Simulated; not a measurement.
Computed results, one entry a study.

### KPF6: valence-band photoemission

It takes space group R-3m (No. 166, trigonal). Conventional cell: a = 5.147 Å, b = 5.147 Å, c = 14.010 Å, α = 90.00°, β = 90.00°, γ = 120.00°. Nearest to K lie 12 F at 2.93 Å. P has 6 F at 1.62 Å nearest. Nearest to F lie 1 P at 1.62 Å and 2 K at 2.93 Å. Farther neighbours and most contacts between anions are not listed.

- method: DFT, LDA, plane-wave PAW, default files, scalar-relativistic (and 1 further level or step)
- program: unnamed code
- settings of one run: cutoff 420 eV, 6×6×6 k-mesh, Fermi-Dirac occupations, smearing width 0.02 eV, photon energies (21.2, 100, 1486.7, 5950, 9251.7) eV, gaussian fwhm 0.35 eV, lorentzian fwhm at zero 0.05 eV, lorentzian slope 0.03 eV per eV, sample temperature 77 K, light unpolarised, analyser angle 54.7 deg from the beam (unpolarised) or the polarisation (linear), emission gaussian fwhm 0.3 eV, DOS k mesh 10×10×10, DOS method tetrahedron, paw
- cost: 5 runs, 81 s in all on 2 threads of Arm Neoverse V1, shared host (the runs of this entry)
- notes: With coarser mesh for the DOS, the gap stays within 0.02 eV. Semilocal Kohn–Sham gaps are too small as a rule.
- least gap on the mesh and the path: 7.33 eV
- strongest listed peak within 13 eV of the zero, at 1486.7 eV: 8.9 eV binding, mostly K 3p
- LDA (27 s on 2 threads): gap 7.33 eV, highest Al Kα peak within 13 eV at 8.9 eV (K 3p)
- coarse-dos (6.9 s on 2 threads): gap 7.33 eV on a coarse mesh, an upper bound, highest Al Kα peak within 13 eV at 8.9 eV (K 3p)
- volume × 0.92 (26 s on 2 threads): gap 7.96 eV, highest Al Kα peak within 13 eV at 8.9 eV (K 3p)
- other settings (21 s on 2 threads): gap 7.33 eV, highest Al Kα peak within 13 eV at 8.9 eV (K 3p)

KPF6 is an insulator or semiconductor at the base level (gap 7.33 eV), and its valence spectrum changes with photon energy as the shells' cross sections do. At 1486.7 eV the valence spectrum has its highest listed peaks within 13 eV at 1.3 eV (F 2p), 5.3 eV (F 2s), 8.0 eV (mixed, F 2s leading) and 8.9 eV (K 3p).

[Hosts, paths, dates, database ids (printed as entryN), source tags and the programs' standing remarks are cut or masked in the printed files.]

[Maps of the electrostatic potential energy from the program leave out the sawtooth potential of an applied field or a dipole correction, so their vacuum need not be flat; work functions include it.]

[Peak lists hold at most the 14 tallest peaks of each spectrum; further lines can be left out.]
